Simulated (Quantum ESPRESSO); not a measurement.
**How volume moves the moments of CaCo2As2**

How does volume change the magnetic state of CaCo2As2?

Calculated with Quantum ESPRESSO 7.5; PBE; plane waves with GBRV 1.5 PBE potentials, no spin-orbit coupling.

### 1. Set-up

Symmetry: I4/mmm, No. 139, tetragonal system. Conventional cell: a = 4.009 Å, b = 4.009 Å, c = 10.094 Å, α = 90.00°, β = 90.00°, γ = 90.00°. Ca has 10 As at 3.15 to 3.67 Å and 8 Co at 3.22 Å nearest. Nearest to Co lie 4 As at 2.31 Å and 4 Co at 2.83 Å and 4 Ca at 3.22 Å. As has 4 Co at 2.31 Å and 5 As at 2.76 to 3.64 Å and 5 Ca at 3.15 to 3.67 Å nearest. Farther neighbours are not listed.

The cell comes from Materials Project 2023-11-01, a database of computed structures, and need not be the stable phase.

### 2. Volume 0.92, ferro ++

All lengths scale alike; the factor is that of the volume. Atoms keep their fractional places. Seeded atoms are those given a starting moment.

File pw.in:

```
&CONTROL
  calculation = 'scf'
  prefix = 'pwscf'
  outdir = './tmp'
  pseudo_dir = './pseudo'
  disk_io = 'nowf'
  tprnfor = .true.
  tstress = .true.
/
&SYSTEM
  ibrav = 0
  celldm(1) = 8
  nat = 5
  ntyp = 3
  ecutwfc = 40
  ecutrho = 280
  nbnd = 39
  occupations = 'smearing'
  smearing = 'fd'
  degauss = 0.00367493
  nspin = 2
  starting_magnetization(1) = 0
  starting_magnetization(2) = 0.1176
  starting_magnetization(3) = 0
/
&ELECTRONS
  conv_thr = 1d-08
  electron_maxstep = 150
  mixing_beta = 0.3
/
ATOMIC_SPECIES
Ca     40.0780 ca_pbe_v1.uspp.F.UPF
Co     58.9332 co_pbe_v1.2.uspp.F.UPF
As     74.9216 as_pbe_v1.uspp.F.UPF
CELL_PARAMETERS alat
  -0.4604836221035    0.4604836221035    1.1595038190027
   0.4604836221035   -0.4604836221035    1.1595038190027
   0.4604836221035    0.4604836221035   -1.1595038190027
ATOMIC_POSITIONS crystal
Ca      0.0000000000    0.0000000000    0.0000000000
Co      0.7500000000    0.2500000000    0.5000000000
Co      0.2500000000    0.7500000000    0.5000000000
As      0.3634838400    0.3634838400    0.0000000000
As      0.6365161600    0.6365161600    0.0000000000
K_POINTS automatic
10 10 10 0 0 0
```

Started as:

```sh
> OMP_NUM_THREADS=1 mpirun -n 4 pw.x -nk 4 -in pw.in > pw.out
```

Log:

```text
Program PWSCF v.7.5 starts

     Message from routine setup:
     using ibrav=0 with symmetry is DISCOURAGED, use correct ibrav instead

     K-points division:     npool     =       4
     Subspace diagonalization in iterative solution of the eigenvalue problem:

     bravais-lattice index     =            0
     lattice parameter (alat)  =       8.0000  a.u.
     unit-cell volume          =     503.5360 (a.u.)^3
     number of atoms/cell      =            5
     number of atomic types    =            3
     number of electrons       =        54.00
     number of Kohn-Sham states=           39
     kinetic-energy cutoff     =      40.0000  Ry
     charge density cutoff     =     280.0000  Ry
     scf convergence threshold =      1.0E-08
     mixing beta               =       0.3000
     number of iterations used =            8  plain     mixing
     Exchange-correlation= SLA  PW   PBE  PBE
                           (   1   4   3   4   0   0   0)

     celldm(1)=   8.000000  celldm(2)=   0.000000  celldm(3)=   0.000000
     celldm(4)=   0.000000  celldm(5)=   0.000000  celldm(6)=   0.000000

     crystal axes: (cart. coord. in units of alat)
               a(1) = (  -0.460484   0.460484   1.159504 )
               a(2) = (   0.460484  -0.460484   1.159504 )
               a(3) = (   0.460484   0.460484  -1.159504 )

     reciprocal axes: (cart. coord. in units 2 pi/alat)
               b(1) = ( -0.000000  1.085815  0.431219 )
               b(2) = (  1.085815 -0.000000  0.431219 )
               b(3) = (  1.085815  1.085815  0.000000 )

     PseudoPot. # 1 for Ca read from file:
     ca_pbe_v1.uspp.F.UPF
     Pseudo is Ultrasoft + core correction, Zval = 10.0

     PseudoPot. # 2 for Co read from file:
     co_pbe_v1.2.uspp.F.UPF
     Pseudo is Ultrasoft + core correction, Zval = 17.0

     PseudoPot. # 3 for As read from file:
     as_pbe_v1.uspp.F.UPF
     Pseudo is Ultrasoft + core correction, Zval =  5.0

     atomic species   valence    mass     pseudopotential
     Ca               10.00    40.07800     Ca( 1.00)
     Co               17.00    58.93320     Co( 1.00)
     As                5.00    74.92160     As( 1.00)

     Starting magnetic structure
     atomic species   magnetization
     Ca              0.000
     Co              0.118
     As              0.000

     16 Sym. Ops., with inversion, found

   Cartesian axes

     site n.     atom                  positions (alat units)
         1        Ca     tau(   1) = (   0.0000000   0.0000000   0.0000000  )
         2        Co     tau(   2) = (   0.0000000   0.4604836   0.5797519  )
         3        Co     tau(   3) = (   0.4604836   0.0000000   0.5797519  )
         4        As     tau(   4) = (   0.0000000   0.0000000   0.8429218  )
         5        As     tau(   5) = (   0.0000000   0.0000000   1.4760858  )

     number of k points=   102  Fermi-Dirac smearing, width (Ry)=  0.0037

     Number of k-points >= 100: set verbosity='high' to print them.

     Dense  grid:    39961 G-vectors     FFT dimensions: (  60,  60,  60)

     Smooth grid:    17137 G-vectors     FFT dimensions: (  45,  45,  45)

     Check: negative core charge=   -0.000014
     Generating pointlists ...
     new r_m :   0.2987 (alat units)  2.3895 (a.u.) for type    1
     new r_m :   0.2188 (alat units)  1.7503 (a.u.) for type    2
     new r_m :   0.2188 (alat units)  1.7503 (a.u.) for type    3

     Initial potential from superposition of free atoms

     starting charge      51.9940, renormalised to      54.0000
     Starting wfcs are   44 randomized atomic wfcs

     Self-consistent Calculation

     iteration #  1     ecut=    40.00 Ry     beta= 0.30
     Davidson diagonalization with overlap
     ethr =  1.00E-02,  avg # of iterations =  3.9

     total energy              =    -745.57470847 Ry
     estimated scf accuracy    <      19.01899508 Ry

     total magnetization       =     2.29 Bohr mag/cell
     absolute magnetization    =     2.69 Bohr mag/cell

     iteration #  2     ecut=    40.00 Ry     beta= 0.30
     Davidson diagonalization with overlap
     ethr =  1.00E-02,  avg # of iterations =  3.0

     total energy              =    -751.42445778 Ry
     estimated scf accuracy    <      24.70470519 Ry

     total magnetization       =     0.20 Bohr mag/cell
     absolute magnetization    =     0.25 Bohr mag/cell

     [... further iterations left out ...]

     iteration # 15     ecut=    40.00 Ry     beta= 0.30
     Davidson diagonalization with overlap
     ethr =  1.27E-10,  avg # of iterations =  3.2

     total energy              =    -752.62589836 Ry
     estimated scf accuracy    <       0.00000003 Ry

     total magnetization       =     1.24 Bohr mag/cell
     absolute magnetization    =     1.36 Bohr mag/cell

     iteration # 16     ecut=    40.00 Ry     beta= 0.30
     Davidson diagonalization with overlap
     ethr =  5.72E-11,  avg # of iterations =  2.1

     Magnetic moment per site  (integrated on atomic sphere of radius R)
     atom   1 (R=0.299)  charge=  8.5783  magn=  0.0098
     atom   2 (R=0.219)  charge= 15.2052  magn=  0.6090
     atom   3 (R=0.219)  charge= 15.2052  magn=  0.6090
     atom   4 (R=0.219)  charge=  2.2696  magn=  0.0031
     atom   5 (R=0.219)  charge=  2.2696  magn=  0.0031

     End of self-consistent calculation

     Number of k-points >= 100: set verbosity='high' to print the bands.

     the Fermi energy is    13.5306 ev

!    total energy              =    -752.62589837 Ry
     estimated scf accuracy    <          6.7E-10 Ry
     smearing contrib. (-TS)   =      -0.00149027 Ry
     internal energy E=F+TS    =    -752.62440810 Ry

     The total energy is F=E-TS. E is the sum of the following terms:
     one-electron contribution =    -511.66734277 Ry
     hartree contribution      =     283.10584947 Ry
     xc contribution           =    -141.14389056 Ry
     ewald contribution        =    -382.91902424 Ry

     total magnetization       =     1.24 Bohr mag/cell
     absolute magnetization    =     1.36 Bohr mag/cell

     convergence has been achieved in  16 iterations

     Forces acting on atoms (cartesian axes, Ry/au):

     atom    1 type  1   force =     0.00000000    0.00000000    0.00000000
     atom    2 type  2   force =     0.00000000    0.00000000    0.00000000
     atom    3 type  2   force =    -0.00000000   -0.00000000    0.00000000
     atom    4 type  3   force =     0.00000000    0.00000000    0.05482012
     atom    5 type  3   force =     0.00000000   -0.00000000   -0.05482012

     Total force =     0.077527     Total SCF correction =     0.000014

     Computing stress (Cartesian axis) and pressure

          total   stress  (Ry/bohr**3)                   (kbar)     P=      154.63
   0.00109080   0.00000000  -0.00000000          160.46        0.00       -0.00
   0.00000000   0.00109080   0.00000000            0.00      160.46        0.00
   0.00000000   0.00000000   0.00097184            0.00        0.00      142.96

=------------------------------------------------------------------------------=
   JOB DONE.
=------------------------------------------------------------------------------=
```

Elapsed: 5.6 min, on 4 MPI ranks of Intel Xeon at 2.70GHz, shared host; peak memory 0.81 GiB; 22 min of CPU time.

Spin moment in the atom's sphere by atom:

```
atom  spin moment in the atom's sphere (μB)
 Ca1                                  0.010
 Co2                                  0.609
 Co3                                  0.609
 As4                                  0.003
 As5                                  0.003
```

This step gave:

```yaml
smearing_term_ts: 0.02028 eV
pressure: 15.46 GPa
magnetization: 1.242 μB
absolute_magnetization: 1.362 μB
final_state: ferromagnetic
```

### 3. Volume 0.92, antiferro +-

pw.in, as its differences from that of step 2:

```diff
@@ -13,6 +13,6 @@
   nat = 5
-  ntyp = 3
+  ntyp = 4
   ecutwfc = 40
   ecutrho = 280
-  nbnd = 39
+  nbnd = 37
   occupations = 'smearing'
@@ -23,3 +23,4 @@
   starting_magnetization(2) = 0.1176
-  starting_magnetization(3) = 0
+  starting_magnetization(3) = -0.1176
+  starting_magnetization(4) = 0
 /
@@ -32,3 +33,4 @@
 Ca     40.0780 ca_pbe_v1.uspp.F.UPF
-Co     58.9332 co_pbe_v1.2.uspp.F.UPF
+Co1    58.9332 co_pbe_v1.2.uspp.F.UPF
+Co2    58.9332 co_pbe_v1.2.uspp.F.UPF
 As     74.9216 as_pbe_v1.uspp.F.UPF
@@ -40,4 +42,4 @@
 Ca      0.0000000000    0.0000000000    0.0000000000
-Co      0.7500000000    0.2500000000    0.5000000000
-Co      0.2500000000    0.7500000000    0.5000000000
+Co1     0.7500000000    0.2500000000    0.5000000000
+Co2     0.2500000000    0.7500000000    0.5000000000
 As      0.3634838400    0.3634838400    0.0000000000
```

Log:

```text
     [... lines left out ...]
Program PWSCF v.7.5 starts
     [... lines left out ...]
     number of atoms/cell      =            5
     [... lines left out ...]
     number of electrons       =        54.00
     number of Kohn-Sham states=           37
     kinetic-energy cutoff     =      40.0000  Ry
     charge density cutoff     =     280.0000  Ry
     scf convergence threshold =      1.0E-08
     [... lines left out ...]
      8 Sym. Ops. (no inversion) found
     [... lines left out ...]
     number of k points=   102  Fermi-Dirac smearing, width (Ry)=  0.0037
     [... lines left out ...]
     iteration # 23     ecut=    40.00 Ry     beta= 0.30
     [... lines left out ...]
     Magnetic moment per site  (integrated on atomic sphere of radius R)
     atom   1 (R=0.299)  charge=  8.5757  magn=  0.0000
     atom   2 (R=0.219)  charge= 15.2111  magn= -0.0003
     atom   3 (R=0.219)  charge= 15.2112  magn=  0.0003
     atom   4 (R=0.219)  charge=  2.2670  magn= -0.0000
     atom   5 (R=0.219)  charge=  2.2670  magn= -0.0000
     [... lines left out ...]
     the Fermi energy is    13.5529 ev
!    total energy              =    -752.62088981 Ry
     estimated scf accuracy    <          1.7E-09 Ry
     smearing contrib. (-TS)   =      -0.00370818 Ry
     [... lines left out ...]
     total magnetization       =    -0.00 Bohr mag/cell
     absolute magnetization    =     0.00 Bohr mag/cell
     convergence has been achieved in  23 iterations
     [... lines left out ...]
     Total force =     0.075064     Total SCF correction =     0.000001
     [... lines left out ...]
          total   stress  (Ry/bohr**3)                   (kbar)     P=      149.19
     [... lines left out ...]
```

Wall time 5.6 min (4 MPI ranks); peak memory 0.81 GiB; 22 min of CPU time.

Spin moment in the atom's sphere by atom:

```
atom  spin moment in the atom's sphere (μB)
 Ca1                                 0.0000
 Co2                                -0.0003
 Co3                                 0.0003
 As4                                 0.0000
 As5                                 0.0000
```

Read from the output:

```yaml
smearing_term_ts: 0.05045 eV
pressure: 14.92 GPa
magnetization: 0 μB
absolute_magnetization: 0 μB
final_state: non-magnetic
```

### 4. Volume 0.92, no spin polarisation

pw.in, as its differences from that of step 3:

```diff
@@ -13,3 +13,3 @@
   nat = 5
-  ntyp = 4
+  ntyp = 3
   ecutwfc = 40
@@ -20,7 +20,2 @@
   degauss = 0.00367493
-  nspin = 2
-  starting_magnetization(1) = 0
-  starting_magnetization(2) = 0.1176
-  starting_magnetization(3) = -0.1176
-  starting_magnetization(4) = 0
 /
@@ -33,4 +28,3 @@
 Ca     40.0780 ca_pbe_v1.uspp.F.UPF
-Co1    58.9332 co_pbe_v1.2.uspp.F.UPF
-Co2    58.9332 co_pbe_v1.2.uspp.F.UPF
+Co     58.9332 co_pbe_v1.2.uspp.F.UPF
 As     74.9216 as_pbe_v1.uspp.F.UPF
@@ -42,4 +36,4 @@
 Ca      0.0000000000    0.0000000000    0.0000000000
-Co1     0.7500000000    0.2500000000    0.5000000000
-Co2     0.2500000000    0.7500000000    0.5000000000
+Co      0.7500000000    0.2500000000    0.5000000000
+Co      0.2500000000    0.7500000000    0.5000000000
 As      0.3634838400    0.3634838400    0.0000000000
```

Log:

```text
     [... lines left out ...]
Program PWSCF v.7.5 starts
     [... lines left out ...]
     number of atoms/cell      =            5
     [... lines left out ...]
     number of electrons       =        54.00
     number of Kohn-Sham states=           37
     kinetic-energy cutoff     =      40.0000  Ry
     charge density cutoff     =     280.0000  Ry
     scf convergence threshold =      1.0E-08
     [... lines left out ...]
     16 Sym. Ops., with inversion, found
     [... lines left out ...]
     number of k points=   102  Fermi-Dirac smearing, width (Ry)=  0.0037
     [... lines left out ...]
     iteration # 15     ecut=    40.00 Ry     beta= 0.30
     [... lines left out ...]
     the Fermi energy is    13.5529 ev
!    total energy              =    -752.62089851 Ry
     estimated scf accuracy    <          3.4E-09 Ry
     smearing contrib. (-TS)   =      -0.00370821 Ry
     [... lines left out ...]
     convergence has been achieved in  15 iterations
     [... lines left out ...]
     Total force =     0.075065     Total SCF correction =     0.000028
     [... lines left out ...]
          total   stress  (Ry/bohr**3)                   (kbar)     P=      149.50
     [... lines left out ...]
```

The job ended after 97 s (4 MPI ranks; peak memory 0.57 GiB).

Read from the output:

| Item | Value |
| --- | --- |
| smearing term TS | 0.05045 eV |
| pressure | 14.95 GPa |
| final state | non-magnetic (no spin polarisation) |

### 5. Volume 1.08, ferro ++

pw.in, as its differences from that of step 4:

```diff
@@ -16,3 +16,3 @@
   ecutrho = 280
-  nbnd = 37
+  nbnd = 39
   occupations = 'smearing'
@@ -20,2 +20,6 @@
   degauss = 0.00367493
+  nspin = 2
+  starting_magnetization(1) = 0
+  starting_magnetization(2) = 0.1176
+  starting_magnetization(3) = 0
 /
@@ -31,5 +35,5 @@
 CELL_PARAMETERS alat
-  -0.4604836221035    0.4604836221035    1.1595038190027
-   0.4604836221035   -0.4604836221035    1.1595038190027
-   0.4604836221035    0.4604836221035   -1.1595038190027
+  -0.4857649377041    0.4857649377041    1.2231625043135
+   0.4857649377041   -0.4857649377041    1.2231625043135
+   0.4857649377041    0.4857649377041   -1.2231625043135
 ATOMIC_POSITIONS crystal
```

Log:

```text
     [... lines left out ...]
Program PWSCF v.7.5 starts
     [... lines left out ...]
     number of atoms/cell      =            5
     [... lines left out ...]
     number of electrons       =        54.00
     number of Kohn-Sham states=           39
     kinetic-energy cutoff     =      40.0000  Ry
     charge density cutoff     =     280.0000  Ry
     scf convergence threshold =      1.0E-08
     [... lines left out ...]
     16 Sym. Ops., with inversion, found
     [... lines left out ...]
     number of k points=   102  Fermi-Dirac smearing, width (Ry)=  0.0037
     [... lines left out ...]
     iteration # 18     ecut=    40.00 Ry     beta= 0.30
     [... lines left out ...]
     Magnetic moment per site  (integrated on atomic sphere of radius R)
     atom   1 (R=0.315)  charge=  8.5686  magn=  0.0074
     atom   2 (R=0.231)  charge= 15.3584  magn=  0.7783
     atom   3 (R=0.231)  charge= 15.3584  magn=  0.7783
     atom   4 (R=0.231)  charge=  2.4976  magn= -0.0002
     atom   5 (R=0.231)  charge=  2.4976  magn= -0.0002
     [... lines left out ...]
     the Fermi energy is    11.0658 ev
!    total energy              =    -752.64955076 Ry
     estimated scf accuracy    <          1.3E-09 Ry
     smearing contrib. (-TS)   =      -0.00176787 Ry
     [... lines left out ...]
     total magnetization       =     1.55 Bohr mag/cell
     absolute magnetization    =     1.74 Bohr mag/cell
     convergence has been achieved in  18 iterations
     [... lines left out ...]
     Total force =     0.010767     Total SCF correction =     0.000006
     [... lines left out ...]
          total   stress  (Ry/bohr**3)                   (kbar)     P=      -46.58
     [... lines left out ...]
```

It took 6.2 min on 4 MPI ranks; peak memory 0.87 GiB; 25 min of CPU time.

Read from the output:

```yaml
smearing_term_ts: 0.02405 eV
pressure: -4.658 GPa
magnetization: 1.554 μB
absolute_magnetization: 1.738 μB
final_state: ferromagnetic
largest_moment: 0.7783 μB
```

### 6. Trends

The runs not shown differ from these in the moved quantity alone.

States, by row:

```
volume       ferro ++  antiferro +-  no spin polarisation
  0.92  ferromagnetic  non-magnetic          non-magnetic
  0.96  ferromagnetic  non-magnetic          non-magnetic
     1  ferromagnetic  non-magnetic          non-magnetic
  1.04  ferromagnetic  non-magnetic          non-magnetic
  1.08  ferromagnetic  non-magnetic          non-magnetic
```

The largest site moment by volume:

```
volume (factor)  ferro ++ (μB)  antiferro +- (μB)
         0.9200          0.609             3.3e-4
         0.9600          0.645             1.0e-4
         1.0000          0.686             8.8e-4
         1.0400          0.731            0.00208
         1.0800          0.778            0.00423
```

Energy less that of the parallel start against volume; values in meV a seeded atom:

```
volume (factor)  antiferro +-  no spin polarisation
         0.9200          34.1                  34.0
         0.9600          39.8                  39.7
         1.0000          45.5                  45.5
         1.0400          51.5                  51.4
         1.0800          57.6                  57.5
```

Energy over the lowest against volume; values in meV an atom:

```
volume (factor)  ferro ++  antiferro +-  no spin polarisation
         0.9200      76.2          89.8                  89.8
         0.9600      27.7          43.6                  43.6
         1.0000      3.97          22.2                  22.2
         1.0400         0          20.6                  20.6
         1.0800      11.8          34.9                  34.8
```

### 7. What came out

```json
{"moment, parallel start": "0.609 to 0.778 μB", "states met from these starts": "ferromagnetic and non-magnetic"}
```

In words: The moment of the parallel start goes from 0.609 μB at 0.92 to 0.778 μB at 1.08. The net moment of the cell goes from 1.24 to 1.55 μB. The radius of the spheres follows the nearest distance, so part of the change of the site moments is the spheres'. Some or all runs of the second start lost their moments or typed signs, and their energies are those of the state reached. The largest moment of the start antiferro +- lies between 1.0e-4 and 0.00423 μB. The start antiferro +- lies over the parallel one at every finished point, by 34.1 to 57.6 meV a seeded atom.

[Logs and program files are shortened in this print: banners, set-up blocks, solver, clock and traceback lines can be left out without a mark of their own.]

[Logs are printed without paths, hosts, clocks, repeated set-up lines and the standing remarks that a program may print on its own settings, such as how far it seeks lower states.]

[Hosts, paths, dates, database ids (printed as entryN), source tags and the programs' standing remarks are cut or masked in the printed files.]

[Where a cell is said to come from a database of computed structures, the database is the Materials Project.]
